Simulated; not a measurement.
# S_Zn (−2) in a 54-atom cell of ZnS (F-43m), part 2 of 2

How does the lattice of ZnS (F-43m) respond to S_Zn at charge −2, and which states lie at the filling edge? The model is a cell of 54 host atoms with 1 Zn taken out and 1 S put in.

Plane-wave PAW DFT, r2SCAN; relaxation and single points of a defect supercell at fixed charge in a uniform background.

So far. Step 2 (Geometry, r2SCAN): Among the bonds that opened: S22–S47 2.33 to 3.33 Å; S24–S47 2.33 to 3.35 Å.

### 3. Levels and charges at this geometry

Level of this step: plane-wave PAW DFT, r2SCAN; single point of a charged defect supercell on the structure relaxed with r2SCAN; PAW set soft_1.

Defect states can disperse in a cell of this size, so the energy is taken again at a 2×2×2 shifted mesh, on the relaxed structure. This run also reports how far each state near the gap is spread.

The sampling is now a 2×2×2 shifted mesh.

File qm2.point/input.yaml:

```yaml
crystal:
  checkpoint: "../qm2.relax.run"
  host: checkpoint
total_charge: -2
basis:
  ecutwfc: 500
  xc_grid: 2
hamiltonian:
  xc: r2scan
  pseudopotentials: { kind: paw, paw: { folder: soft_1 } }
kpoints:
  mp_grid: { grid: [2, 2, 2], shift: [0.5, 0.5, 0.5] }
scf:
  occupations: { method: fermi_dirac, width: 0.01 }
  max_iter: 100
output:
  forces: true
  eigenvalues: true
  charged_corrections:
    epsilon: 6.09
    static_epsilon: 9.21
    defect_position: [0.666667, 0.333333, 0.666667]
  eigenstates: { localisation: true }
  populations: true
  band_densities: [{ bands: [v1, v1] }, { bands: [c1, c1] }]
  write_density: true
  write_potential: true
  volumetric_format: npy
  elf: true
checkpoint:
  read: "../qm2.relax.run"
  write: "../qm2.point.run"
  compress: false
  write_wavefunctions: false
  write_every: 100000
```

On the command line:

```sh
> dft run input.yaml --threads 4 --pin off --max-ram 15073MiB --backend cpu --events-out ev --progress --plain --runs-dir out
```

Numbers of over 12 decimals in the logs are rounded to 6 here.

Log:

```text
[...]
crystal.checkpoint: the structure is that of <dir>, a `relax` run, at its step 16: its result, under r2scan at a charge of -2 e; 54 atoms read, 0 with a starting moment; crystal.structure_sha256 for this input is
[...]
Crystal: 54 atoms, lattice volume = 1057.178 Å³
Basis set: ecut = 500 eV, 26813 PW (Γ), exchange–correlation on 180×180×180 points (8 copies of the dense FFT grid, shifted against one another)
Bands: 295, of which v1, the nominal top of the filled ones, is band 241 counted from 1 (240 counted from 0)
Symmetry: 1 space group operations
[...]
k-points: 4 of 8 (time reversal used)
[...]
Stability of the state it starts from, as read at its close in the unpolarized treatment: not read negative (Ritz values of 1 − χ₀K, real part plus size of imaginary part, from 1.0 to 1.7, by its mixing steps under no symmetry)
[...]
SCF iter   9: F=-111865.065181 eV  HF=-111865.065181 eV  |F-HF|=9.46e-10  |Δ(HF+E_count)|=   3.07e-8  Δρ=1.41e-6  dr2=2.30e-8  dr2_τ=6.29e-10  ethr=2.07e-11  ⟨swp⟩=10.0  Hψ=8715  notcnv=0
SCF 1 converged in 9 iterations: F = -111865.065181 eV  dr2 = 2.30e-8
[...]
SCF converged after 9 iterations
Free energy (F): -111865.065181 eV
[...]
Internal energy: -111865.065181 eV  (E = F + TS)
E sigma→0 (E₀):  -111865.065181 eV
Fermi energy:    7.603825 eV
[...]
--- Forces (eV/Å), atoms counted from 1 ---
  atom   1  Zn     0.02064031     0.02664393     0.01798689
  atom   2  S     -0.04488045    -0.02375181     0.03695310
  [... 6 atoms left out ...]
  atom   9  Zn    -0.00337189    -0.00213107     0.03595298
  [... 1 atom left out ...]
  atom  11  Zn     0.02009087     0.00609198     0.01947811
  [... 10 atoms left out ...]
  atom  22  S     -0.01528343    -0.01022181    -0.01778774
  [... 1 atom left out ...]
  atom  24  S     -0.00061017    -0.04776437     0.00563468
  [... 3 atoms left out ...]
  atom  28  S      0.10969704    -0.10768790     0.01611375
  [... 6 atoms left out ...]
  atom  35  Zn     0.01922249     0.02166762     0.00629583
  [... 4 atoms left out ...]
  atom  40  S      0.35036396    -0.32959258     0.07882782
  [... 2 atoms left out ...]
  atom  43  Zn     0.02856100     0.02730238     0.02390778
  [... 1 atom left out ...]
  atom  45  Zn     0.02284567     0.01837819     0.03657646
  [... 1 atom left out ...]
  atom  47  S     -0.32475588     0.37781627    -0.05072159
  [... 7 atoms left out ...]
  max |Σ_I F_I| component: 3.85e-4 eV/Å
--- Charged-cell corrections in eV (Makov–Payne, q = -2.000 e, ε = 6.090 of the electrons, 9.210 with the ions) ---
[...]
E_corr1          = +1.340772  (monopole, q²α_M/2εL)
  F Makov-Payne    = n/a  (the rows are of the electrons' constant alone; dft place-levels tells what screens the charge)
[...]
--- Band table (eV) ---
[...]
[... further k-points left out ...]
--- Löwdin populations: 54 sites ---
  site symbol       q [e]
     0     Zn     10.6816
     1      S      7.1279
  [... 6 atoms left out ...]
     8     Zn     10.6589
  [... 1 atom left out ...]
    10     Zn     10.6602
  [... 10 atoms left out ...]
    21      S      7.1053
  [... 1 atom left out ...]
    23      S      7.1094
  [... 3 atoms left out ...]
    27      S      7.0243
  [... 6 atoms left out ...]
    34     Zn     10.6781
  [... 4 atoms left out ...]
    39      S      6.7658
  [... 2 atoms left out ...]
    42     Zn     10.6886
  [... 1 atom left out ...]
    44     Zn     10.6890
  [... 1 atom left out ...]
    46      S      6.5648
  [... 7 atoms left out ...]
  spilling = 0.011004 (of n_electrons = 482.000000)
--- Band densities, each state counted as filled ---
  window                                       electrons  max residual (eV)  cut levels
  bands: [v1, v1]                               2.000000            9.4e-10           0
  bands: [c1, c1]                               2.000000             4.1e-4           0
```

Run time: 3.4 min. Hardware: 4 threads of Arm Neoverse V2, shared host; peak memory 7.1 GiB; 13 min of CPU time.

The column dr2 measures how far the density is from self-consistency, as an energy; F and HF (Harris–Foulkes) agree once it is small.

Under r2SCAN at a 2×2×2 shifted mesh the largest force component on this structure is 0.38 eV/Å, so it isn't at rest in these settings.

States next to the filling edge at the first k-point, on the run's own zero (eigenstates.tsv). The participation number counts the atoms that a state is spread over, of 54; bands count from 0.

| spin | band | energy (eV) | occupation | participation | largest share on | share |
| --- | --- | --- | --- | --- | --- | --- |
| both | 235 | 5.217 | 2.00 | 26.9 | S28 | 0.10 |
| both | 236 | 5.353 | 2.00 | 15.8 | S22 | 0.21 |
| both | 237 | 5.492 | 2.00 | 26.5 | S22 | 0.10 |
| both | 238 | 5.698 | 2.00 | 10.8 | S24 | 0.24 |
| both | 239 | 6.057 | 2.00 | 4.7 | S47 | 0.37 |
| both | 240 | 6.316 | 2.00 | 5.0 | S47 | 0.38 |
| both | 241 | 8.682 | 0.00 | 49.9 | Zn3 | 0.03 |
| both | 242 | 9.377 | 0.00 | 43.8 | Zn3 | 0.04 |
| both | 243 | 9.511 | 0.00 | 30.9 | Zn5 | 0.11 |
| both | 244 | 9.625 | 0.00 | 38.0 | Zn11 | 0.06 |
| both | 245 | 9.689 | 0.00 | 40.5 | Zn9 | 0.07 |

Under r2SCAN at the first k-point of a 2×2×2 shifted mesh, the highest filled state is spread over 5 of 54 atoms, and the lowest empty one, 2.37 eV above it, is spread over 50 of 54 atoms.

Valence electrons by atom (Löwdin), nearest atoms first, with the excess over far atoms of the same element, which can also hold differences between inequivalent host sites (the log counts sites from 0):

| atom | distance from the centre (Å) | electrons | excess |
| --- | --- | --- | --- |
| S47 | 1.54 | 6.565 | -0.581 |
| S22 | 2.26 | 7.105 | -0.040 |
| S24 | 2.28 | 7.109 | -0.036 |
| S28 | 2.34 | 7.024 | -0.121 |
| S40 | 3.33 | 6.766 | -0.380 |
| Zn9 | 3.61 | 10.659 | -0.024 |
| Zn11 | 3.62 | 10.660 | -0.023 |
| Zn35 | 3.64 | 10.678 | -0.005 |

Smooth density of the highest filled band in the ac plane at fractional y = 0.333, through the centre, with atoms of Zn and S within 0.45 Å of it.

Ten steps, logarithmic in the rise over the least value, from '0' (0.00 Å⁻³) to '9' (0.27 Å⁻³), each cell a mean:
```
00000000001321121100011000000000
00000000000111111000000000000000
00000000000000000122100000000000
00000000000000001233210000000000
00000000000000001223210000000000
00000000000000000011001111000000
20000000000100000000024443210012
63000000114421001110136786432157
52001001112321101321136899655335
00012211221111111343115899667641
00001221221111121134312578667752
00000110011100111112210245556652
00000000000000001100110012234442
00000000000000000000000000111221
10000000000000000000110000000145
51001000001000000000121000000037
52011210000000000000010000000003
11001210000000000000000000000000
00000100110000000000000000000000
00000001221000000000000000000000
00000001221100000000000000000000
00000000111000000000000000000000
00000000011100000000000000000000
00000000013311111000120000000000
```
Columns run along a (11.4 Å), rows up along c (11.4 Å). Atoms in or near the plane, at fractional coordinates: Zn at (0.00, 0.00), Zn at (0.98, 0.35), Zn at (0.98, 0.67), Zn at (0.34, 0.00), Zn at (0.33, 0.34), Zn at (0.34, 0.67), Zn at (0.66, 0.00), Zn at (0.66, 0.35), S at (0.82, 0.58).

Smooth density of the lowest empty band in the ac plane at fractional y = 0.333, through the centre, with atoms of Zn and S within 0.45 Å of it.

Ten steps, logarithmic in the rise over the least value, from '_' (0.000 Å⁻³) to '@' (0.056 Å⁻³), each cell a mean:
```
==::::..______..::::--==::::..__________..--::....______..::----
------..__..::::....::::::::::........____....::..__..::--::..::
::----::__..::--::....::----::::::::::::____......__..--====--::
::::::::..__......__....::::::::..::::::..____........::------::
..::::::::....______....::::::..........________................
::::::::::::::::::::::::::::......________________..::::::::::::
----::::::::------::::::--::::....________..........::------::--
==----::..::::----::++==::::::....________::----::::==++==----**
==::::....::------::--==::::::......______..--====::**%%**==::==
::::::..__--====--::::::::::....::::::..__..::====::##@@@@**--::
::::::..__::====--::..::::::..__..::::::..____..::::##@@@@%%==..
........____::----..__..::::..____..::::..________::++%%%%##==..
........______________..::::::..________..________..--==++++--..
::::....__........::::::::::::::......__............::------::::
--::::..____..::::::::------::....::::....::::::......::------==
++::::..______..::::++==----::..__..::..--==::::........::----**
==--::..__........::--==----::......__..::::::....__......::::--
------..__::----....::------::..::--::....::--::..__..----::::::
::----::..::--==--....------::..::====::....::::::____::====--::
..::::::..::------..__..::::::....::----..__..::::..____::----::
..::::::::::::--::......::::::::..__..........::::::::..........
::::::::::::------::::::::::::::..........::::::::::::------::::
----::::..::::----::::::::::......::::....::--::::::::--====::--
++::--::..__..::--::++==::::..____......--==::::::....::------++
```
Columns run along a (11.4 Å), rows up along c (11.4 Å). Atoms in or near the plane, at fractional coordinates: Zn at (0.00, 0.00), Zn at (0.98, 0.35), Zn at (0.98, 0.67), Zn at (0.34, 0.00), Zn at (0.33, 0.34), Zn at (0.34, 0.67), Zn at (0.66, 0.00), Zn at (0.66, 0.35), S at (0.82, 0.58).

Valence density in the ac plane at fractional y = 0.333, through the centre, with atoms of Zn and S within 0.45 Å of it. It is the smooth field of the valence electrons, not physical close to the nuclei.

Ten steps, logarithmic in the rise over the least value, from '_' (0 e/Å³) to '@' (29 e/Å³), each cell a mean:
```
%%**--............--**%%**--..........::**%%##--............::**
----::....::::::::..::----::..::::::::::::----::....::::::::..::
________..::::::::....__........::::::::......____....::::::::..
__________....::::....__________..::::::..__________....::::::..
______________........____________........______________........
________________......__________________________________....::..
--..__________..::==++--..______________________________..--++++
%%--..________..::++@@@@++....________________..::::::....--##@@
%%++::............--##@@**--..........______..::------::::::==##
--::......::::::::..::----::..::::::::..______..----::::::::..::
________..::::::::::............::::::::..______::----::--::....
__________..::::::::..__________..::::::..________..::::::::..__
____________..........____________..........__________..........
..____________....::..______________..::::..____________..::::::
++..__________..--++**--..__________::++##**--..________..--**##
%%==..________..--##@@%%==..______....==%%@@##::..______..--##@@
**==::..........::==##%%++::..........::==##**--............--**
::........::::::::..::--::....::::::::::..::::......::::::::....
________..::::::::......____....::::::::....______....::::::::..
__________..::::::::..__________..::::::..____________..::::::..
____________....::....____________........______________........
..____________....::....____________........______________..::..
==::__________..::==++==..__________::==++==::____________::==**
@@++::________..::++@@@@++..______..::++@@@@**::________..::++@@
```
Columns run along a (11.4 Å), rows up along c (11.4 Å). Atoms in or near the plane, at fractional coordinates: Zn at (0.00, 0.00), Zn at (0.98, 0.35), Zn at (0.98, 0.67), Zn at (0.34, 0.00), Zn at (0.33, 0.34), Zn at (0.34, 0.67), Zn at (0.66, 0.00), Zn at (0.66, 0.35), S at (0.82, 0.58).

From the caveats of place-levels on the r2SCAN run of this state at a 2×2×2 shifted mesh, each cut to its opening words:

- charge −2: it parts from the run at its places by a charge that spreads by about 2.3 Å along one vector (1.6 Å or more is wide), by its potential at epsilon 6.09, taken [...]
- charge −2: its alignment with the host at atomic sites is doubtful: the mean over the far sites moves by +0.1830 eV from their farther parts to their nearer, more than [...]

### 4. Results

```json
{
  "charge": "−2",
  "total moment": "none, the run has no spin polarisation",
  "energy gained in the first finished relaxation of this state as set up": "6.08 eV, from the randomly displaced start",
  "largest displacement from the ideal sites": "1.54 Å",
  "neighbours of S47": "S 2.20, Zn 2.42, Zn 2.43, S 2.64, S 3.33, S 3.35 Å",
  "move of S47 off its site": "1.54 Å",
  "highest filled state at the first k-point": "spread over 5 of 54 atoms",
  "lowest empty state at the first k-point": "2.37 eV above it, spread over 50 of 54 atoms"
}
```

At charge −2 the cell relaxes by 6.08 eV from its start (a figure that depends in part on that start) in its first finished relaxation; after the last one (r2SCAN) atoms stand up to 1.54 Å from the ideal sites; at the first k-point the highest filled state is spread over 5 of 54 atoms and the lowest empty one lies 2.37 eV above it. place-levels (r2SCAN) holds charge −2 at 0 μB, and puts (−1/−2) at 1.82 eV above the valence top, with a gap of 2.70 eV. The energy fell by 6.083 eV from the randomly displaced start; against the sites as typed, S47 ends farthest off, by 1.54 Å, once the mean shift is taken out. S47 ends 1.54 Å from where it was put, so the defect's name tells the start alone. Against a neutral run at the same places, place-levels reads the difference in charge as wide (2.31 Å where it is widest against the cell, wide from 1.62 Å); the carrier so read can be that of either run. Keep in mind: r2SCAN makes the gap too small and tends to spread out bound carriers; force components of up to 0.38 eV/Å remain in a run at the final settings.

[Logs are printed without paths, hosts, clocks, repeated set-up lines and the standing remarks that a program may print on its own settings, such as how far it seeks lower states.]

[Hosts, paths, dates, database ids (printed as entryN), source tags and the programs' standing remarks are cut or masked in the printed files.]

[A defect's name tells the site on which it was built; relaxed atoms can leave that site.]

[For some hosts the program warned that the k-mesh of the response run may be too coarse for force constants and the static dielectric constant; such warnings are not shown here.]
